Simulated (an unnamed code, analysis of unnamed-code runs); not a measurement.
# Reproducing a measured local vibrational mode: Na-H pair in ZnO, part 2 of 2

How near does this set-up come to the measured local vibrational mode? Subject: Na-H pair in ZnO. Set-up: PBE, 72-site cell, PBE lattice, 420 eV, k: the single point 1/4 1/4 1/4. The model is a cell of 72 host atoms with Na put on another atom's site and H put in between. The frequencies come from force constants among the defect atom and its neighbours, with the masses of the isotopes named. A local or semilocal functional is the cheapest first rung.

unnamed code; PBE, 72-site cell, PBE lattice, 420 eV, k: the single point 1/4 1/4 1/4.

So far: Starting point; Relaxation, charge 0.

## 2. Relaxation, charge 0 (continued)

Level of this step: plane-wave PAW DFT, PBE; relaxation of all atoms of a defect supercell (unnamed code).

The steps of the relaxation:

```tsv
step	energy less that of the first step (eV)	largest force component (eV/Å)
1	0.0000	2.7352
2	-1.2641	2.0647
3	-1.9413	0.2235
4	-1.9686	0.0610
5	-1.9703	0.0158
6	-1.9706	0.0082
```

The atoms that moved most (Å, from the sites as typed, ahead of the random displacement):

```tsv
atom	dx	dy	dz	length
O39	-0.002	0.000	0.356	0.356
H73	-0.002	-0.009	0.330	0.330
Zn29	-0.003	-0.215	0.013	0.215
Zn37	-0.185	0.108	0.016	0.215
Zn61	0.179	0.107	0.016	0.210
O28	0.002	-0.155	-0.029	0.158
O60	0.135	0.074	-0.028	0.156
O36	-0.127	0.073	-0.029	0.150
```

Neighbours of the ideal centre at the end:

```tsv
atom	distance (Å)
O39	0.857
Na38	1.418
H73	1.838
Zn61	2.399
Zn29	2.404
Zn37	2.405
O36	2.982
O60	2.985
O28	2.987
```

Neighbours of the added atoms: H73: O39 0.98, Zn34 2.09, Zn29 2.21 Å.

Read from the output:

```yaml
free_energy: -138110.1046 eV
```

The relaxation ends 27 meV an atom lower than the displaced start, with a largest force component of 0.0082 eV/Å.

## 3. Local vibrational modes

A local mode lives on the defect and the atoms next to it, so only the sites listed in the input are displaced, which costs far fewer SCF runs than the whole cell would.

This step: plane-wave PAW DFT, PBE; finite-displacement force constants among the atoms nearest to a defect, the others at rest.

Contents of modes/input.yaml:

```yaml
crystal:
  lattice:
    - [9.83855992, 0.0, 0.0]
    - [-4.91927996, 8.52044282, 0.0]
    - [0.0, 0.0, 10.58650211]
  atoms:
    - { symbol: Zn, position: [0.110935281, 0.222578336, 0.249085701] }
    - { symbol: Zn, position: [0.221666472, 0.110806348, 0.000131764] }
[... 25 atom lines left out ...]
    - { symbol: O, position: [0.435432214, 0.203987821, 0.436943124] }
    - { symbol: Zn, position: [0.431455752, 0.196979254, 0.751329496] }
[... 1 atom line left out ...]
    - { symbol: O, position: [0.557297833, 0.110159752, 0.687669054] }
[... 4 atom lines left out ...]
    - { symbol: O, position: [0.435730135, 0.564157133, 0.436908452] }
    - { symbol: Zn, position: [0.431849186, 0.568196886, 0.751656297] }
    - { symbol: Na, position: [0.55554238, 0.44415206, 0.508410734] }
    - { symbol: O, position: [0.555239962, 0.444423781, 0.723267216] }
[... 20 atom lines left out ...]
    - { symbol: O, position: [0.795700194, 0.564229535, 0.436998652] }
    - { symbol: Zn, position: [0.802206295, 0.568137581, 0.751604372] }
[... 1 atom line left out ...]
    - { symbol: O, position: [0.88960371, 0.442656946, 0.68776473] }
[... 7 atom lines left out ...]
    - { symbol: O, position: [0.889615751, 0.780825567, 0.68784443] }
[... 1 atom line left out ...]
    - { symbol: H, position: [0.55470039, 0.443350645, 0.815912734] }
basis:
  ecutwfc: 420
  xc_grid: 2
hamiltonian:
  xc: pbe
kpoints:
  mp_grid: { grid: [1, 1, 1], shift: [0.25, 0.25, 0.25] }
scf:
  occupations: { method: fermi_dirac, width: 0.01 }
  max_iter: 120
output: {}
checkpoint:
  read: "../relax.run"
phonons:
  supercell: [1, 1, 1]
  displaced_sites: [28, 33, 38, 60, 72]
```

Run with:

```bash
> dft run input.yaml --threads 2 --pin off --max-ram 4710MiB --backend cpu --events-out ev --progress --plain --runs-dir out
```

Numbers of over 12 decimals in the logs are rounded to 6 here.

Output:

```text
[...]
Crystal: 73 atoms, lattice volume = 887.455 Å³
Basis set: ecut = 420 eV, 17351 PW (Γ), exchange–correlation on 144×144×144 points (8 copies of the dense FFT grid, shifted against one another)
Bands: 396, of which v1, the nominal top of the filled ones, is band 323 counted from 1 (322 counted from 0)
Symmetry: 1 space group operations
k-points: 1
[...]
Stability of the state it starts from, as read at its close in the unpolarized treatment: not read negative (Ritz values of 1 − χ₀K, real part plus size of imaginary part, from 1.1 to 1.4, by its mixing steps under no symmetry)
[...]
iter 1 solved again at ethr=4.92e-12 eV; its pass at ethr=3.10e-3 eV (dr2=3.18e-8 eV) is discarded
[...]
SCF iter   5: F=-138110.104611 eV  HF=-138110.104611 eV  |F-HF|=8.73e-11  |Δ(HF+E_count)|=  1.75e-10  Δρ=9.33e-8  dr2=5.59e-11  ethr=1.00e-12  ⟨swp⟩=4.0  Hψ=1691  notcnv=0
[...]
symmetry images taken by strict's conditions (phonons.symmetry_images: auto; settled by no image being taken that strict refuses)
  force constants formed among 5 of 73 sites (Zn 28, Zn 33, O 38, Zn 60, H 72); the other 68 at rest. The modes move the named sites alone.
  the frequencies, the zero-point energy and the sums are of the block with the acoustic sum rule laid on its rows. Row sums over every site: 4.5e-3 eV/Å² at the most
  transpose residual: 1.3e-4 eV/Å²
  largest component of a force at the reference: 8.2e-3 eV/Å on a named site, 4.3e-3 eV/Å on a site at rest
  frequencies among the named sites at Γ of the cell (cm⁻¹): 110.28 156.52 168.20 174.81 186.45 202.36 231.94 236.99 240.23 330.96 332.83 340.71 727.33 742.29 3486.48
  unstable modes among the named sites: 0
  frequencies as built, with no sum rule (cm⁻¹): 110.28 156.51 168.20 174.81 186.45 202.36 231.94 236.98 240.24 330.96 332.83 340.80 727.30 742.27 3486.48
  zero-point energy: 0.475379 eV/cell   skipped modes (ω ≤ 0): 0
  not written: the harmonic force-constant file, the file of eigenvectors (these modes' are written with the force constants), the density of states and the dispersion, which are of every site
[key lines of the parts left out:]
SCF converged after 5 iterations
Free energy (F): -138110.104611 eV
Fermi energy:    7.714491 eV
```

It took 35 min on 2 threads of Arm Neoverse V1, shared host; peak memory 2.1 GiB; 69 min of CPU time.

In the SCF lines HF is the Harris–Foulkes energy and dr2 the Hartree energy of the density residual, in eV; the loop may stop once dr2 is under the threshold and the program's other checks hold. Hψ counts applications of the Hamiltonian.

Numbers from this step:

- free energy: -138110.1046 eV

The modes with the largest weight on the probed atoms (the light atom of a pair), for the masses of each isotope. Modes of the displaced atoms (local only where they lie over the host's phonons):

```tsv
isotopes	mode (cm⁻¹)	share of the defect atoms
H	3487	0.943
H	742.4	0.965
H	727.4	0.978
D	2536	0.891
D	534.9	0.922
D	521.1	0.942
```

## 4. Outcome

```yaml
distance_from_the_defect_atom_to_its_nearest_neighbour: 0.981 Å
o_h_stretch_1h: 3487 cm⁻¹
time_of_the_whole_chain: 41 min on 2 threads
```

In words: O-H stretch, 1H: computed 3487 cm⁻¹, measured 3304 cm⁻¹; 183 cm⁻¹ (6 %) above the measurement. The computed value is harmonic, while the measured line is the anharmonic fundamental, which for X–H stretches usually lies a few per cent lower. Only the named neighbours move, so modes near the host's band are approximate.

[Logs are printed without paths, hosts, clocks, repeated set-up lines and the standing remarks that a program may print on its own settings, such as how far it seeks lower states.]

[Hosts, paths, dates, database ids (printed as entryN), source tags and the programs' standing remarks are cut or masked in the printed files.]

[For some hosts the program warned that the k-mesh of the response run may be too coarse for force constants and the static dielectric constant; such warnings are not shown here.]
